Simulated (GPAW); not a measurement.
# Near-edge structure at the S K edge of NaYS2 (R-3m), part 3 of 3

What does one-electron theory with a core hole give for the S K edge of NaYS2 (R-3m)?

GPAW 26.7.0; X-ray absorption from dipole matrix elements to empty bands, plane-wave PAW LDA.

So far. Step 5 (Spectrum with FCH, S atom 2): The hole costs E(hole) − E(ground) = 2468.04 eV, and the lowest empty level of the hole cell on the spectrum's mesh lies at 5.82 eV, which puts the zero at 2473.85 eV. One term is added: -16.82 eV, since the hole is spin-paired here and a spin-polarised one costs that much less in the free atom (computed apart). The photon energy is then 2457.03 eV.

### Step 8. Spectrum with FCH, S atom 2

A smaller cell brings the holes closer; here they are 4.0 Å apart.

Changed against the first core-hole run: supercell atoms from 12 to 4; the field's mesh follows (2×2×2 to 4×4×4).

Input file xas.py:

```python
import numpy as np
from ase import Atoms
from ase.parallel import parprint, paropen
from gpaw import GPAW, PW, FermiDirac, Mixer, MixerDif, setup_paths
from gpaw.test import gen
setup_paths.insert(0, '.')
gen('S', name='fch1s', xcname='LDA', corehole=(1, 0, 1), write_xml=True)
from gpaw.mpi import world
world.barrier()

atoms = Atoms('YS2Na',
    cell=[[-1.9802, 3.42980701, 0],
     [1.9802, 3.42980701, 0],
     [-1.9802, -1.143269, -6.62233333]],
    scaled_positions=[[0.5, 0, 0.5],
     [0.7574, 0.4852, 0.7278],
     [0.2426, 0.5148, 0.2722],
     [0, 0, 0]],
    pbc=True)
atoms.calc = calc = GPAW(legacy_gpaw=True, mode=PW(500), xc='LDA', setups={1: 'fch1s'},
    kpts={'size': (4, 4, 4), 'gamma': True}, occupations=FermiDirac(0.02),
    charge=0, mixer=Mixer(0.1, 5, 50), maxiter=150,
    convergence={'density': 0.0001}, txt='scf.txt')
energy = atoms.get_potential_energy() + calc.get_reference_energy()
ef = calc.get_fermi_level()
out = dict(energy=energy, fermi=ef, forces=atoms.get_forces().tolist())
parprint(f'all-electron energy {energy:.4f} eV, Fermi level {ef:.4f} eV')
ev = np.array([[calc.get_eigenvalues(k, s) for k in range(len(calc.get_ibz_k_points()))] for s in range(calc.get_number_of_spins())])
out['homo'], out['lumo'], out['counts'] = ev[ev < ef].max(), ev[ev > ef].min(), sorted(set((ev < ef).sum((0, 2)).tolist()))
out['filled'] = (ev[:, 0] < ef).sum(1).tolist()

from ase.units import Ha
from gpaw.xas import dipole_matrix_elements
nb = int(calc.get_number_of_electrons() / 2) + 62
top, nb = nb, nb + 8 + nb // 12
nscf = calc.fixed_density(kpts={'size': (5, 5, 5), 'gamma': True}, nbands=nb,
    convergence={'bands': top, 'eigenstates': 1e-5}, maxiter=60, txt='nscf.txt')
cell = atoms.cell.array
ops = [cell.T @ U.T @ np.linalg.inv(cell.T) for U in nscf.wfs.kd.symmetry.op_scc]
filled = [15]  # bands filled in the ground state, by spin
E = np.arange(-6, 34, 0.1)
fwhm = np.interp(E, [4, 25], [0.9, 3.5])
Y, X, zero, highest = 0, 0, 1e9, 1e9
for spin in range(nscf.get_number_of_spins()):
    wfs = nscf.wfs
    A = dipole_matrix_elements(wfs.setups[1])
    eps = np.zeros((wfs.kd.nibzkpts, nb))
    d = np.zeros((3, A.shape[1], wfs.kd.nibzkpts, nb), complex)
    for kpt in wfs.kpt_u:
        if kpt.s == spin and 1 in kpt.P_ani:
            eps[kpt.k] = kpt.eps_n * Ha
            d[:, :, kpt.k] = (kpt.weight * wfs.nspins / 2) ** 0.5 * np.inner(A, kpt.P_ani[1])
    world.sum(eps)
    world.sum(d)
    T = np.einsum('amkn,bmkn->abkn', d, d.conj()).real
    T = sum(np.einsum('ai,ijkn,bj->abkn', R, T, R) for R in ops) / len(ops)
    empty = np.ones_like(eps, bool) & (np.arange(nb) >= filled[spin])
    zero, highest = min(zero, eps[empty].min()), min(highest, eps[:, top - 1].min())
    lines = [(eps, T, empty)] if spin == 0 else lines + [(eps, T, empty)]
for eps, T, empty in lines:
    f = np.einsum('aakn->akn', T).reshape(3, -1)
    x = eps.ravel() - zero
    w = np.interp(x, E, fwhm) / 2.35482
    g = np.exp(-0.5 * ((E[:, None] - x) / w) ** 2) / (w * (2 * np.pi) ** 0.5)
    Y = Y + (f * empty.ravel()) @ g.T
    X = X + (f * ~empty.ravel()) @ g.T
out.update(E=E.round(2).tolist(), xas=Y.tolist(), xes=X.tolist(), zero=zero, valid=highest - zero, nk=len(eps), nb=nb)
for i in range(0, len(E), 10):
    parprint(f'{E[i]:7.2f}', *(f'{v:10.3e}' for v in Y[:, i]))
import json
with paropen('out.json', 'w') as f:
    json.dump(out, f)
```

Run with:

```console
$ OMP_NUM_THREADS=1 mpirun -n 4 gpaw python xas.py
```

Numbers of over 12 decimals in the logs are rounded to 6 here.

The program printed:

```text
Input parameters:
  convergence: {density: 0.0001}
  kpts: {gamma: True,
         size: (4, 4, 4)}
  maxiter: 150
  mixer: {backend: pulay,
          beta: 0.1,
          method: separate,
          nmaxold: 5,
          weight: 50}
  mode: {ecut: 500.0,
         name: pw}
  occupations: {fixmagmom: False,
                name: fermi-dirac,
                width: 0.02}
  setups: {1: fch1s}

Initialize ...

[...]
warnings.warn('Using symmetrized grid: ({},{},{}).\n'.format(*N_c))
<dir> UserWarning: Initial realspace grid (21,21,40) inconsistent with symmetries.
  warnings.warn(
<dir> UserWarning: Using symmetrized grid: (40,40,40).

  warnings.warn('Using symmetrized grid: ({},{},{}).\n'.format(*N_c))
all-electron energy -115591.4904 eV, Fermi level 4.8955 eV
[...]
32.00  2.021e-06  2.021e-06  2.071e-06
  33.00  1.934e-06  1.934e-06  2.272e-06
[key lines of the parts left out:]
Converged after 16 iterations.
Dipole moment: (-0.084742, -0.187583, -0.431534) |e|*Ang
Free energy:    -40.757413
Fermi level: 4.89547
```

It took 48 s on 4 MPI ranks of Intel Xeon 6975P-C (Granite Rapids), shared host; peak memory 0.37 GiB.

These settings depart from the first run's and aren't meant as converged.

The scaled spectrum changes by 10 % r.m.s. The highest intensity below 16 eV goes from 6.0 eV (1.77) to 6.0 eV (2.16).

```csv
E (eV),first run,this run
-2.0,0.00,0.00
-0.5,0.04,0.02
1.0,0.69,0.75
2.5,1.02,1.03
4.0,1.34,1.30
5.5,1.72,1.88
7.0,1.42,1.19
8.5,0.88,0.86
10.0,0.71,0.65
11.5,0.93,0.95
13.0,0.85,0.99
14.5,0.99,1.00
16.0,0.95,0.94
17.5,0.72,0.74
19.0,0.83,0.82
20.5,0.92,0.91
22.0,0.83,0.86
23.5,0.85,0.85
25.0,1.05,1.04
26.5,1.21,1.23
28.0,1.14,1.11
29.5,0.91,0.87
31.0,0.77,0.79
```

### Step 9. With and without the hole

Both curves are counted from their own zero, so only the shift of weight within the empty states shows.

```csv
E (eV),no hole,FCH
-2.0,0.00,0.00
-1.0,0.00,0.00
0.0,0.11,0.20
1.0,0.38,0.69
2.0,0.76,0.84
3.0,0.68,1.30
4.0,1.34,1.34
5.0,1.18,1.70
6.0,1.57,1.77
7.0,1.92,1.42
8.0,1.40,0.98
9.0,1.25,0.77
10.0,0.77,0.71
11.0,0.77,0.83
12.0,1.04,0.96
13.0,1.16,0.85
14.0,0.89,0.92
15.0,0.79,1.03
16.0,0.91,0.95
17.0,0.97,0.77
18.0,0.88,0.72
19.0,0.80,0.83
20.0,0.83,0.91
21.0,0.85,0.90
22.0,0.78,0.83
23.0,0.69,0.82
24.0,0.68,0.90
25.0,0.80,1.05
26.0,1.02,1.18
27.0,1.23,1.22
28.0,1.27,1.14
29.0,1.13,0.99
30.0,0.91,0.84
31.0,0.75,0.77
32.0,0.70,0.78
```

With each curve scaled to its own mean, the area from −2 to 6 eV with the hole is 6.9 against 5.1, and the centre of weight from −1 to 20 eV moves by -0.5 eV: the hole pulls the absorber's empty states down.

### Step 10. Outcome

```
absorber and edge                               : S K, atom 2 of the ground-state input (counted from 1)
surroundings                                    : 3 Y at 2.74 Å and 3 Na at 2.91 Å (distorted octahedral, site symmetry 3m)
highest intensity below 16 eV                   : 6.0 eV above the zero, height 1.77
photon energy of the zero, with the added terms : 2457.0 eV (raw 2473.9 eV; LDA puts this hole about 9 eV below PBE, itself good to a few eV)
```

What this shows: The S K edge of atom 2, with 3 Y at 2.74 Å and 3 Na at 2.91 Å (distorted octahedral, site symmetry 3m), has its highest intensity of the first 16 eV at 6.0 eV above the zero, near 2463 eV in photon energy (LDA puts this hole about 9 eV below PBE, itself good to a few eV), 1.8 times the mean level of the first 20 eV (Gaussian full width 0.9 eV up to 4 eV, rising linearly to 3.5 eV at 25 eV). With each curve scaled to its own mean, the area from −2 to 6 eV with the hole is 6.9 against 5.1, and the centre of weight from −1 to 20 eV moves by -0.5 eV: the hole pulls the absorber's empty states down. Changing the core hole from full to half alters the shape by 10 % r.m.s., a modest effect on the whole. A cell with holes 4.0 Å apart changes the curve by 10 % r.m.s. (10 % after the best shift). At the S K edge of atom 2 polarisation matters most near 3.2 eV, where the curves differ by 0.9 on this scale. The mesh is coarse (0.37 Å⁻¹ between points), so small maxima may be mesh ripples. The structure is a published determination, not relaxed.

[Banner, clock and machine lines of the logs are left out without a mark of their own.]

[Logs are printed without paths, hosts, clocks, repeated set-up lines and the standing remarks that a program may print on its own settings, such as how far it seeks lower states.]

[Hosts, paths, dates, database ids (printed as entryN), source tags and the programs' standing remarks are cut or masked in the printed files.]

[Lists of maxima count a maximum above −3 eV only where it reaches 4 % of the highest in the window and stands out from its surroundings by 2 % of it (1.5 % where it reaches 55 %); shoulders and weaker maxima are passed over, and of the rest the first, up to two pre-edge ones and the few strongest are named.]
